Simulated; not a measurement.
# C (Fd-3m): Al_C, q = −1, part 2 of 2

One charge state (−1) of a substitutional impurity in C (Fd-3m), run in a cell of 128 host atoms with 1 C taken out and 1 Al put in.

Plane-wave PAW DFT, PBEsol; relaxation and single points of a defect supercell at fixed charge in a uniform background.

So far: Set-up; Geometry, PBEsol.

### 3. Single point on the relaxed structure

Level of this step: plane-wave PAW DFT, PBEsol; single point of a charged defect supercell on the structure relaxed with PBEsol; PAW set soft_1.

The relaxed structure is kept and the sampling changed to a 2×2×2 shifted mesh. This run also reports how far each state near the gap is spread.

The sampling is now a 2×2×2 shifted mesh.

Contents of qm1.point/input.yaml:

```yaml
crystal:
  checkpoint: "../qm1.relax.run"
  host: checkpoint
total_charge: -1
basis:
  ecutwfc: 420
  xc_grid: 2
hamiltonian:
  xc: pbesol
  pseudopotentials: { kind: paw, paw: { folder: soft_1 }, xc_functional: pbe }
kpoints:
  mp_grid: { grid: [2, 2, 2], shift: [0.5, 0.5, 0.5] }
scf:
  occupations: { method: fermi_dirac, width: 0.01 }
  max_iter: 80
output:
  forces: true
  eigenvalues: true
  charged_corrections:
    epsilon: 5.87
    static_epsilon: 5.87
    defect_position: [0.5, 0.5, 0.5]
  eigenstates: { localisation: true }
  populations: true
  band_densities: [{ bands: [v1, v1] }, { bands: [c1, c1] }]
  write_density: true
  write_potential: true
  volumetric_format: npy
checkpoint:
  read: "../qm1.relax.run"
  write: "../qm1.point.run"
  compress: false
  write_wavefunctions: false
  write_every: 100000
```

Run with:

```sh
$ dft run input.yaml --threads 4 --pin off --max-ram 7536MiB --backend cpu --events-out ev --progress --plain --runs-dir out
```

Numbers of over 12 decimals in the logs are rounded to 6 here.

Output:

```text
[...]
Warning: at least one further symmetry operation maps every atom of the structure, as the run holds it, onto an atom to within 2.98e-5 (fractional), and is not used: no operation is sought that the atoms, as the run holds them, miss by more than 2.00e-5, [...]
crystal.checkpoint: the structure is that of <dir>, a `relax` run, at its step 6: its result, under pbesol at a charge of -1 e; 128 atoms read, 0 with a starting moment; crystal.structure_sha256 for this input is
[...]
Crystal: 128 atoms, lattice volume = 718.100 Å³
Basis set: ecut = 420 eV, 14163 PW (Γ), exchange–correlation on 144×144×144 points (8 copies of the dense FFT grid, shifted against one another)
Bands: 384, of which v1, the nominal top of the filled ones, is band 256 counted from 1 (255 counted from 0)
Symmetry: 1 space group operations
[...]
k-points: 4 of 8 (time reversal used)
[...]
iter 1 solved again at ethr=4.83e-6 eV; its pass at ethr=3.10e-3 eV (dr2=2.47e-2 eV) is discarded
[...]
SCF iter   6: F=-31829.378024 eV  HF=-31829.378024 eV  |F-HF|=6.36e-9  |Δ(HF+E_count)|=   3.30e-9  Δρ=1.77e-6  dr2=1.54e-8  ethr=1.95e-11  ⟨swp⟩=14.0  Hψ=9710  notcnv=0
SCF 1 converged in 6 iterations: F = -31829.378024 eV  dr2 = 1.54e-8
[...]
SCF converged after 6 iterations
Free energy (F): -31829.378024 eV
[...]
Internal energy: -31829.378024 eV  (E = F + TS)
E sigma→0 (E₀):  -31829.378024 eV
Fermi energy:    16.041252 eV
[...]
--- Forces (eV/Å), atoms counted from 1 ---
  atom   1  C      0.03302845     0.03517134     0.03444819
  atom   2  C     -0.03365179    -0.03330387    -0.03446622
  [... 51 atoms left out ...]
  atom  54  C     -0.05372490    -0.01491728    -0.01489741
  atom  55  C      0.00806382     0.04906657     0.05835320
  [... 22 atoms left out ...]
  atom  78  C     -0.00856806    -0.06768268    -0.01887892
  atom  79  C      0.04176175     0.01745581     0.05685774
  [... 4 atoms left out ...]
  atom  84  C     -0.00633844    -0.01896211    -0.06150066
  atom  85  Al     0.05687477     0.07201414     0.06968108
  atom  86  C     -0.08430274    -0.09591541    -0.09455540
  atom  87  C      0.04093829     0.04943371    -0.02593424
  [... 5 atoms left out ...]
  atom  93  C      0.04350543    -0.02650201     0.04908515
  [... 23 atoms left out ...]
  atom 117  C     -0.03102199     0.04851295     0.04577181
  [... 11 atoms left out ...]
  max |Σ_I F_I| component: 1.96e-5 eV/Å
--- Charged-cell corrections in eV (Makov–Payne, q = -1.000 e, ε = 5.870) ---
[...]
E_corr1          = +0.395605  (monopole, q²α_M/2εL)
[...]
--- Band table (eV) ---
[...]
[... further k-points left out ...]
--- Löwdin populations: 128 sites ---
  site symbol       q [e]
     0      C      3.9922
     1      C      3.9927
  [... 51 atoms left out ...]
    53      C      4.3819
    54      C      3.9796
  [... 22 atoms left out ...]
    77      C      4.3818
    78      C      3.9796
  [... 4 atoms left out ...]
    83      C      4.3818
    84     Al      1.9247
    85      C      4.3803
    86      C      3.9796
  [... 5 atoms left out ...]
    92      C      3.9796
  [... 23 atoms left out ...]
   116      C      3.9796
  [... 11 atoms left out ...]
  spilling = 0.003276 (of n_electrons = 512.000000)
--- Band densities, each state counted as filled ---
  window                                       electrons  max residual (eV)  cut levels
  bands: [v1, v1]                               2.000000             2.2e-9           0
  bands: [c1, c1]                               2.000000             1.9e-4           1
```

It took 2.3 min on 4 threads of Arm Neoverse V1, shared host; peak memory 4.7 GiB.

Under PBEsol at a 2×2×2 shifted mesh the largest force component on this structure is 0.10 eV/Å.

States next to the filling edge at the first k-point, on the run's own zero (eigenstates.tsv). The participation number counts the atoms that a state is spread over, of 128; bands count from 0.

```csv
spin,band,energy (eV),occupation,participation,largest share on,share
both,250,12.626,2.00,106.1,C86,0.03
both,251,13.038,2.00,91.9,C54,0.05
both,252,13.039,2.00,91.8,C78,0.04
both,253,13.893,2.00,9.0,C86,0.30
both,254,14.178,2.00,12.5,C54,0.24
both,255,14.180,2.00,12.4,C78,0.19
both,256,18.065,0.00,112.2,C53,0.01
both,257,18.066,0.00,112.2,C76,0.01
both,258,18.121,0.00,118.7,C94,0.01
both,259,18.121,0.00,118.6,C118,0.01
both,260,18.123,0.00,116.7,C43,0.02
```

Under PBEsol at the first k-point of a 2×2×2 shifted mesh, the highest filled state is spread over 12 of 128 atoms, and the lowest empty one, 3.89 eV above it, is spread over 112 of 128 atoms.

Valence electrons by atom (Löwdin), nearest atoms first, with the excess over far atoms of the same element, which can also hold differences between inequivalent host sites (the log counts sites from 0):

| atom | distance from the centre (Å) | electrons | excess |
| --- | --- | --- | --- |
| Al85 | 0.01 | 1.925 | - |
| C86 | 1.77 | 4.380 | 0.388 |
| C78 | 1.77 | 4.382 | 0.389 |
| C54 | 1.77 | 4.382 | 0.389 |
| C84 | 1.77 | 4.382 | 0.389 |
| C87 | 2.55 | 3.980 | -0.013 |
| C117 | 2.55 | 3.980 | -0.013 |
| C93 | 2.55 | 3.980 | -0.013 |

Smooth density of the highest filled band in the ac plane at fractional y = 0.500, through the centre, with atoms of C and Al within 0.45 Å of it.

Values in Å⁻³, 13 rows by 16 columns, each cell a mean:
```
0.01 0.01 0.00 0.00 0.00 0.00 0.00 0.00 0.00 0.00 0.00 0.00 0.00 0.00 0.00 0.00
0.01 0.01 0.01 0.00 0.00 0.00 0.00 0.00 0.00 0.00 0.00 0.00 0.00 0.00 0.00 0.00
0.00 0.01 0.02 0.02 0.00 0.00 0.00 0.00 0.00 0.00 0.00 0.00 0.00 0.00 0.00 0.00
0.00 0.00 0.00 0.01 0.02 0.00 0.00 0.00 0.01 0.00 0.00 0.00 0.00 0.00 0.00 0.00
0.00 0.00 0.00 0.01 0.01 0.02 0.01 0.00 0.00 0.00 0.00 0.00 0.00 0.00 0.00 0.00
0.00 0.01 0.02 0.01 0.00 0.07 0.07 0.01 0.00 0.00 0.00 0.00 0.00 0.00 0.00 0.00
0.00 0.00 0.01 0.01 0.01 0.01 0.03 0.01 0.00 0.00 0.00 0.00 0.00 0.00 0.00 0.00
0.00 0.00 0.00 0.00 0.00 0.00 0.00 0.01 0.07 0.06 0.01 0.00 0.00 0.00 0.00 0.00
0.00 0.00 0.00 0.00 0.00 0.00 0.00 0.01 0.05 0.10 0.02 0.00 0.00 0.00 0.00 0.00
0.00 0.00 0.00 0.00 0.00 0.00 0.00 0.01 0.01 0.01 0.01 0.02 0.01 0.00 0.00 0.00
0.00 0.00 0.00 0.00 0.00 0.00 0.00 0.01 0.02 0.01 0.01 0.00 0.03 0.02 0.00 0.00
0.00 0.00 0.00 0.00 0.00 0.00 0.00 0.00 0.01 0.02 0.00 0.00 0.01 0.02 0.00 0.00
0.00 0.00 0.00 0.00 0.00 0.00 0.00 0.00 0.01 0.00 0.00 0.00 0.00 0.00 0.01 0.02
```
Columns run along a (10.1 Å), rows up along c (10.1 Å). Atoms in or near the plane, at fractional coordinates: C at (0.00, 0.00), C at (0.00, 0.25), C at (0.00, 0.50), C at (0.00, 0.75), C at (0.25, 0.00), C at (0.25, 0.25), C at (0.24, 0.50), C at (0.24, 0.75), C at (0.50, 0.00), C at (0.50, 0.24), Al at (0.50, 0.50), C at (0.50, 0.75), C at (0.75, 0.00), C at (0.75, 0.24) and more.

Smooth density of the lowest empty band in the ac plane at fractional y = 0.500, through the centre, with atoms of C and Al within 0.45 Å of it.

Ten steps, logarithmic in the rise over the least value, from '_' (0.02 × 1e-2 Å⁻³) to '@' (1.25 × 1e-2 Å⁻³), each cell a mean:
```
%%%%**==--**%%@@@@##====##%%%%##**==++##@@@@@@%%++--++##
**##**==--==##%%##**====++######********####%%%%##++--==
--****++--==******++::--====++**####**++++==++####**++==
==++**++==**######**----++++==**%%%%**++++==**%%%%######
##++****++##%%##****++--**##****####==**##**++******%%@@
%%**======##%%%%##++==--++######++++==##%%%%##++==++%%@@
%%++====++**##**##**++==--++**##**--==##@@%%##**==++##@@
**++**++********++++****++==--====::::==**##++++++****##
--**############**==++******====--..__::--==++**##****++
--**%%%%########**++==++****++++++==--==++++##%%%%##**++
++**####**##%%**++==--::--======++==--++####**####**####
**++++====##%%##======--::____--++++====**####==++**##%%
%%++--==++##%%##++++++++++--__--++**++==++**##**==++##%%
**====++**####**==********++::::++****++====++++====++**
--==************##%%####**++==::==++****++====--::--==--
++**####******##%%@@%%##**++==--====++**++==****====****
%%######++##%%**##%%%%**==++====****++**##**++******%%%%
%%%%##**##%%@@##****##****##******##****##%%####**##%%@@
%%%%##****%%@@@@%%##****##%%%%%%######**##%%%%##****##%%
####**++++##%%%%##********##**######************++====**
====--::--++************++++==**%%##**++====++++==------
==::....--****####%%##++==--++**%%%%##++==--**********++
##++--::++##%%######**======++**####**++++++++++****##%%
%%##++--++%%%%%%%%**--==####****==--==##%%%%%%++--++##%%
```
Columns run along a (10.1 Å), rows up along c (10.1 Å). Atoms in or near the plane, at fractional coordinates: C at (0.00, 0.00), C at (0.00, 0.25), C at (0.00, 0.50), C at (0.00, 0.75), C at (0.25, 0.00), C at (0.25, 0.25), C at (0.24, 0.50), C at (0.24, 0.75), C at (0.50, 0.00), C at (0.50, 0.24), Al at (0.50, 0.50), C at (0.50, 0.75), C at (0.75, 0.00), C at (0.75, 0.24) and more.

Valence density in the ac plane at fractional y = 0.500, through the centre, with atoms of C and Al within 0.45 Å of it. It is the smooth field of the valence electrons, not physical close to the nuclei.

Ten even steps from '_' (0.1 e/Å³) to '@' (1.7 e/Å³), each cell a mean:
```
@@%%==....--##@@%%==....--##@@@@==....--##@@%%==....--##
##%%==..____::**##==..____::**%%==..____::**%%==..____::
==**++--..__..--**++::..__..==****--..__..--**++::..__..
==****++==----==****++------==****++------==****++------
%%##****##%%%%####******##%%%%##******####%%##******####
@@%%++--==%%@@@@%%==--==##@@@@@@++--==##@@@@%%++====##@@
@@%%==....--##@@%%==....::**@@@@++....--**@@%%==....--##
**##==..__..--####--..____::++##++::____::**%%==..____::
==**++::....::==++==::____..--++++--......--**++--..__..
==****++------++++**==::____::==**++==----==****++==----
%%##****####%%%%**++++--..__..--++++**##%%%%##******##%%
@@@@++==++%%@@@@%%==--::________::----##@@@@@@++====##@@
@@%%==::..--##@@%%--....__________....::**@@@@++::..--##
**##==..____--**##==..______......______::**##==..____::
--**++::..__..--**++::..__..::==--::____..--**++::..__..
==****++--::--==****++--::::--++**==--::::--++**++--::--
%%##******####%%##******######****++****######******####
@@%%++--==##@@@@%%++--==##@@@@@@++==++%%@@@@%%++--==##@@
@@%%==....--##@@%%==....--##@@@@++::::==##@@@@==::..--##
**##==..____::**##==..__..--##%%==..__..--**%%++..____::
--**++::..__..--**++::..__..==**++::..__..--****--..__..
==****++------==****++------==****++--::--==****++==----
####******########******####%%##******########****######
@@%%++--==##@@@@%%++--==##@@@@@@++====##@@@@%%++==++%%@@
```
Columns run along a (10.1 Å), rows up along c (10.1 Å). Atoms in or near the plane, at fractional coordinates: C at (0.00, 0.00), C at (0.00, 0.25), C at (0.00, 0.50), C at (0.00, 0.75), C at (0.25, 0.00), C at (0.25, 0.25), C at (0.24, 0.50), C at (0.24, 0.75), C at (0.50, 0.00), C at (0.50, 0.24), Al at (0.50, 0.50), C at (0.50, 0.75), C at (0.75, 0.00), C at (0.75, 0.24) and more.

From the caveats of place-levels on the PBEsol run of this state at a 2×2×2 shifted mesh, each cut to its opening words:

- charge −1: it parts from the run at its places by a charge that spreads by about 1.5 Å along one vector (1.4 Å or more is wide), by its potential at epsilon 5.87, taken [...]

### 4. Summary of results

```
charge                                                                 : −1
total moment                                                           : none, the run has no spin polarisation
energy gained in the first finished relaxation of this state as set up : 13.33 eV, from the randomly displaced start
largest displacement from the ideal sites                              : 0.23 Å
neighbours of Al85                                                     : C 1.77, C 1.77, C 1.77, C 1.77, C 2.55, C 2.55, C 2.55, C 2.55, C 2.56, C 2.56, C 2.56, C 2.56, C 2.56, C 2.56 Å
move of Al85 off its site                                              : 0.00 Å
highest filled state at the first k-point                              : spread over 12 of 128 atoms
lowest empty state at the first k-point                                : 3.89 eV above it, spread over 112 of 128 atoms
```

In words: At charge −1 the cell relaxes by 13.33 eV from its start (a figure that depends in part on that start) in its first finished relaxation; after the last one (PBEsol) atoms stand up to 0.23 Å from the ideal sites; at the first k-point the highest filled state is spread over 12 of 128 atoms and the lowest empty one lies 3.89 eV above it. place-levels (PBEsol) holds charge −1 at 0 μB, and puts (0/−1) at 0.77 eV above the valence top, with a gap of 4.02 eV. The energy fell by 13.327 eV from the randomly displaced start; against the sites as typed, C54 ends farthest off, by 0.23 Å, once the mean shift is taken out. Against a neutral run at the same places, place-levels reads the difference in charge as wide (1.53 Å where it is widest against the cell, wide from 1.42 Å); the carrier so read can be that of either run. Keep in mind: PBEsol makes the gap too small and tends to spread out bound carriers.

[Logs are printed without paths, hosts, clocks, repeated set-up lines and the standing remarks that a program may print on its own settings, such as how far it seeks lower states.]

[Hosts, paths, dates, database ids (printed as entryN), source tags and the programs' standing remarks are cut or masked in the printed files.]

[A defect's name tells the site on which it was built; relaxed atoms can leave that site.]

[For some hosts the program warned that the k-mesh of the response run may be too coarse for force constants and the static dielectric constant; such warnings are not shown here.]
